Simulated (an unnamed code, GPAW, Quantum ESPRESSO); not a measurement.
# The valence band of PH12C6N3 as photoemission sees it, part 2 of 8

What would valence photoemission of PH12C6N3 look like, and what sets its shape?

unnamed code, Quantum ESPRESSO 7.5 and GPAW 26.7.0; DFT, LDA, plane-wave PAW, default files, scalar-relativistic (the session's first sound run).

So far: The starting structure; The base run.

### 2. The base run (continued)

The intensity has structure finer than the step of the table below, so its rows give means over 1 eV, whole bins alone (the curve runs from -21.7 to 1.40 eV). Peaks (eV: height): P K-beta -11.1: 17.9, -6.3: 35.0, -3.8: 76.6, -0.5: 99.3; P K-beta, E along x -11.1: 26.5, -6.3: 51.3, -3.8: 74.8, -0.3: 50.8; P K-beta, E along y -11.1: 26.5, -6.3: 51.3, -3.8: 74.8, -0.3: 50.8; P K-beta, E along z -3.6: 92.2, -0.6: 224; P L2,3 -14.4: 66.2, -10.3: 95.8, -3.6: 35.7, -0.7: 13.0.

Shapes are the site's partial DOS without matrix elements, which overweights lines from ligand s bands. Table of intensity by emission energy less the core level's binding energy, zero at the valence-band maximum; means over each step; 7 of 13 lines; values in % of the unpolarised maximum:

| emission energy less the core level's binding energy (eV) | P K-beta | P K-beta, E along x | P K-beta, E along y | P K-beta, E along z | P L2,3 | N K | N K, E along x |
| --- | --- | --- | --- | --- | --- | --- | --- |
| -21 | 0.444 | 0.125 | 0.125 | 1.08 | 0.0223 | 0.188 | 0.260 |
| -20 | 1.26 | 0.184 | 0.184 | 3.43 | 0.858 | 2.24 | 3.29 |
| -19 | 0.422 | 0.387 | 0.387 | 0.494 | 0.0114 | 0.124 | 0.145 |
| -18 | 2.02 | 2.88 | 2.88 | 0.293 | 0.0129 | 3.02 | 3.54 |
| -17 | 0.968 | 1.28 | 1.28 | 0.334 | 0.0199 | 0.459 | 0.511 |
| -16 | 0.483 | 0.424 | 0.424 | 0.603 | 0.0476 | 0.169 | 0.130 |
| -15 | 1.59 | 0.507 | 0.507 | 3.75 | 2.31 | 1.49 | 0.433 |
| -14 | 3.05 | 1.13 | 1.13 | 6.89 | 16.2 | 6.03 | 1.58 |
| -13 | 5.01 | 7.06 | 7.06 | 0.910 | 0.108 | 20.3 | 20.1 |
| -12 | 3.86 | 5.52 | 5.52 | 0.539 | 0.0830 | 1.99 | 1.96 |
| -11 | 11.4 | 16.8 | 16.8 | 0.602 | 2.17 | 14.7 | 14.5 |
| -10 | 2.04 | 2.59 | 2.59 | 0.955 | 25.4 | 6.00 | 2.43 |
| -9 | 1.64 | 1.50 | 1.50 | 1.92 | 5.03 | 5.69 | 8.01 |
| -8 | 2.41 | 2.75 | 2.75 | 1.72 | 0.792 | 18.1 | 20.9 |
| -7 | 10.5 | 14.4 | 14.4 | 2.60 | 3.06 | 21.3 | 18.5 |
| -6 | 20.8 | 29.6 | 29.6 | 3.05 | 0.144 | 16.7 | 9.41 |
| -5 | 10.7 | 10.6 | 10.6 | 11.1 | 2.78 | 25.0 | 33.4 |
| -4 | 51.8 | 49.6 | 49.6 | 56.1 | 14.5 | 36.7 | 36.1 |
| -3 | 20.0 | 13.6 | 13.6 | 32.9 | 3.96 | 4.83 | 4.39 |
| -2 | 8.44 | 4.20 | 4.20 | 16.9 | 0.0732 | 0.974 | 1.06 |
| -1 | 54.8 | 16.7 | 16.7 | 131 | 5.36 | 22.7 | 23.4 |
| 0 | 49.9 | 32.3 | 32.3 | 85.0 | 2.75 | 49.0 | 62.5 |

Window up to 13.8 eV. Shell moments, by row:

| element | shell | occupied states an atom | centre of occupied part (eV) | rms width of occupied part (eV) | centre up to the window's top (eV) | rms width up to the window's top (eV) |
| --- | --- | --- | --- | --- | --- | --- |
| C | 2s | 1.013 | -13.43 | 3.908 | -4.526 | 11.39 |
| C | 2p | 3.258 | -6.898 | 3.765 | -0.7805 | 8.372 |
| H | 1s | 0.8027 | -7.44 | 4.13 | 0.9498 | 8.609 |
| N | 2s | 1.251 | -14.58 | 6.052 | -7.019 | 12 |
| N | 2p | 3.954 | -5.746 | 4.685 | -1.298 | 8.199 |
| P | 3s | 1.407 | -8.553 | 4.634 | -4.108 | 8.438 |
| P | 3p | 3.116 | -3.712 | 4.032 | 0.9817 | 6.199 |

Shapes are the site's partial DOS without matrix elements, which overweights lines from ligand s bands. Emission peaks, by row, the first 40 of 92 rows:

| line | energy (eV) | height (%) |
| --- | --- | --- |
| P K-beta | -14.38 | 5.031 |
| P K-beta | -12.83 | 7.743 |
| P K-beta | -11.13 | 18.14 |
| P K-beta | -6.326 | 35.25 |
| P K-beta | -3.776 | 77.26 |
| P K-beta | -0.5257 | 100 |
| P K-beta, E along x | -17.73 | 5.185 |
| P K-beta, E along x | -12.83 | 11.25 |
| P K-beta, E along x | -11.13 | 26.92 |
| P K-beta, E along x | -6.326 | 51.68 |
| P K-beta, E along x | -3.826 | 75.29 |
| P K-beta, E along x | -0.3257 | 50.86 |
| P K-beta, E along y | -17.73 | 5.185 |
| P K-beta, E along y | -12.83 | 11.25 |
| P K-beta, E along y | -11.13 | 26.92 |
| P K-beta, E along y | -6.326 | 51.68 |
| P K-beta, E along y | -3.826 | 75.29 |
| P K-beta, E along y | -0.3257 | 50.86 |
| P K-beta, E along z | -14.38 | 13.67 |
| P K-beta, E along z | -3.626 | 92.71 |
| P K-beta, E along z | -0.6257 | 225.4 |
| P L2,3 | -14.38 | 72.68 |
| P L2,3 | -10.33 | 100 |
| P L2,3 | -9.026 | 11.27 |
| P L2,3 | -7.326 | 10.6 |
| P L2,3 | -4.776 | 5.172 |
| P L2,3 | -3.576 | 36.47 |
| P L2,3 | -0.7257 | 13.1 |
| N K | -12.83 | 58.51 |
| N K | -11.13 | 39.95 |
| N K | -7.526 | 68.69 |
| N K | -6.326 | 44.82 |
| N K | -4.626 | 35.36 |
| N K | -4.276 | 37.82 |
| N K | -3.776 | 48.63 |
| N K | -0.4257 | 100 |
| N K, E along x | -12.83 | 58.24 |
| N K, E along x | -11.13 | 40.79 |
| N K, E along x | -9.026 | 16.36 |
| N K, E along x | -7.526 | 74 |

Electrostatic potential energy in the ac plane at fractional y = 0.488, with atoms of N and C and H within 0.2 Å of it. With pseudopotentials it is smooth inside the atoms' cores, unlike the true potential.

Ten even steps from '_' (-56 eV) to '@' (7 eV), each cell a mean:
```
@@@@@@@@@@@@@@@@@@@@@@@@@@@@@@@@@@
@@@@@@@@@@@@@@@@@@@@@@@@@@@@@@@@@@
@@@@@@@@@@@@@@@@@@@@@@@@@@@@@@@@@@
@@@@@@@@@@@@@@@@@@@@@@@@@@@@@@@@@@
@@@@@@@@@@@@@@@@@@@@@@@@@@@@@@@@@@
@@@@@@@@@@@@@@@@@@@@@@%%@@@@@@@@@@
@@@@@@%%****%%@@@@@@@@@@@@@@@@@@@@
##==**--__::##@@@@@@@@@@@@@@@@@@@@
++--==____..##@@@@@@@@@@@@@@@@@@@@
%%##**::..++%%@@@@@@@@@@@@@@@@@@@@
@@@@%%**++**%%%%####%%@@@@@@@@@@@@
@@@@%%==..::**++..::**@@@@@@@@@@@@
@@@@##..__..++..____**@@@@@@@@@@@@
@@@@##::..==**::__--%%@@@@@@@@@@@@
@@%%%%####%%%%**==**@@@@@@@@@@@@@@
@@@@%%@@@@@@@@##--==@@@@@@@@@@@@@@
@@@@@@@@@@@@@@%%++##@@@@@@@@@@@@@@
```
Columns run along a (6.0 Å; values clipped at the 3rd and 97th percentile), rows up along c (6.0 Å). Atoms in or near the plane, at fractional coordinates: N at (0.26, 0.26), C at (0.49, 0.24), C at (0.24, 0.49), H at (0.51, 0.07), H at (0.07, 0.51).

ELF in the ac plane at fractional y = 0.488, with atoms of N and C and H within 0.2 Å of it. It is the smooth field of the valence electrons, not physical close to the nuclei.

Ten even steps from '_' (0.08 × 1e-1) to '@' (9.94 × 1e-1), each cell a mean:
```
==****--____--##%%##::______..::::
**%%##--______....______________::
==**==..______________....______..
....________________::****--______
__________________..**@@@@**..____
..----::::::::..__::%%@@@@**..____
%%@@%%**==++++::__::##%%**::____::
@@@@@@**::++++::__..::::..______##
@@@@@@==__--==..______________..%%
@@@@%%++++**--....::::..______..##
++==++##%%##==--==++++::________--
__..==**++**##**--++++::__________
__..++==..++%%++__::==::__________
::--****==**##++==****::____..----
--==****++==++%%@@@@%%--____==##**
==--==--....==@@@@@@@@--__..**%%**
--==--::____++@@@@@@%%..__..==**==
```
Columns run along a (6.0 Å), rows up along c (6.0 Å). Atoms in or near the plane, at fractional coordinates: N at (0.26, 0.26), C at (0.49, 0.24), C at (0.24, 0.49), H at (0.51, 0.07), H at (0.07, 0.51).

Valence density in the ac plane at fractional y = 0.488, with atoms of N and C and H within 0.2 Å of it. It is the smooth field of the valence electrons, not physical close to the nuclei.

Ten even steps from '0' (0.0 e/Å³) to '9' (3.5 e/Å³), each cell a mean:
```
00000000000000000
00000000000000000
00000000000000000
00000000000000000
00000000000000000
00000000000100000
00112210000000000
13344420000000000
14555410000000000
12344310000000000
00135311121000000
00158733442000000
00279854542000000
01377534541000000
01232113531000000
01110002430000000
00000001110000000
```
Columns run along a (6.0 Å), rows up along c (6.0 Å). Atoms in or near the plane, at fractional coordinates: N at (0.26, 0.26), C at (0.49, 0.24), C at (0.24, 0.49), H at (0.51, 0.07), H at (0.07, 0.51).

Recipe: projected DOS times atomic cross section and asymmetry factor (unpolarised light, 54.7° from the beam), occupied states only, Fermi edge at 20 K, a Lorentzian width of 0.2 eV growing by 0 eV per eV of binding energy, and a resolution of 0.6 eV. Curves are cut 10 eV under the photon energy, above any shell that the free atom's threshold puts out of reach, or at the lower edge of the window: 10.2 eV at 21.2 eV, 21.7 eV at 40.8 eV, 21.7 eV at 1486.7 eV, 21.7 eV at 2150 eV and 21.7 eV at 5950 eV. Matrix elements of the solid and inelastic losses aren't modelled, nor non-dipole terms, which matter above 3 keV.

How the area divides among the shells (%):

| shell | 21.2 eV | 40.8 eV | 1486.7 eV | 2150 eV | 5950 eV |
| --- | --- | --- | --- | --- | --- |
| C 2s | 0.5 | 8.3 | 31.0 | 30.5 | 27.9 |
| C 2p | 50.5 | 40.0 | 3.1 | 2.1 | 0.7 |
| H 1s | 15.2 | 6.8 | 0.5 | 0.4 | 0.2 |
| N 2s | 0.0 | 4.8 | 35.1 | 35.7 | 34.9 |
| N 2p | 32.4 | 38.3 | 5.3 | 3.7 | 1.3 |
| P 3s | 0.1 | 0.7 | 17.0 | 20.6 | 30.9 |
| P 3p | 1.2 | 1.1 | 8.0 | 7.0 | 4.1 |

Cross sections used, in Mb an electron:

| shell | 21.2 eV | 40.8 eV | 1486.7 eV | 2150 eV | 5950 eV |
| --- | --- | --- | --- | --- | --- |
| C 2s | 0.58 | 0.56 | 3.1e-4 | 1.1e-4 | 5.1e-6 |
| C 2p | 2.7 | 0.84 | 9.8e-6 | 2.3e-6 | 4.0e-8 |
| H 1s | 1.9 | 0.29 | 3.0e-6 | 8.7e-7 | 2.7e-8 |
| N 2s | - | 0.52 | 5.8e-4 | 2.1e-4 | 1.0e-5 |
| N 2p | 3.1 | 1.3 | 2.8e-5 | 6.9e-6 | 1.2e-7 |
| P 3s | 0.075 | 0.21 | 7.5e-4 | 3.2e-4 | 2.4e-5 |
| P 3p | 0.40 | 0.15 | 1.6e-4 | 4.9e-5 | 1.5e-6 |

At this level the gap is 3.61 eV on the path.

The run (unnamed code, SCF, bands and DOS, LDA, PH12C6N3, 22 atoms, k-mesh 4×4×4, cutoff 420 eV, dense mesh 8×8×8) took 85 s on 2 threads of Arm Neoverse V2, shared host.

(Part 2 of 8 ends here.)

[Logs are printed without paths, hosts, clocks, repeated set-up lines and the standing remarks that a program may print on its own settings, such as how far it seeks lower states.]

[Hosts, paths, dates, database ids (printed as entryN), source tags and the programs' standing remarks are cut or masked in the printed files.]

[Maps of the electrostatic potential energy from the unnamed code leave out the sawtooth potential of an applied field or a dipole correction, so their vacuum need not be flat; work functions include it.]

[Peak lists hold at most the 14 tallest peaks of each spectrum; further lines can be left out.]
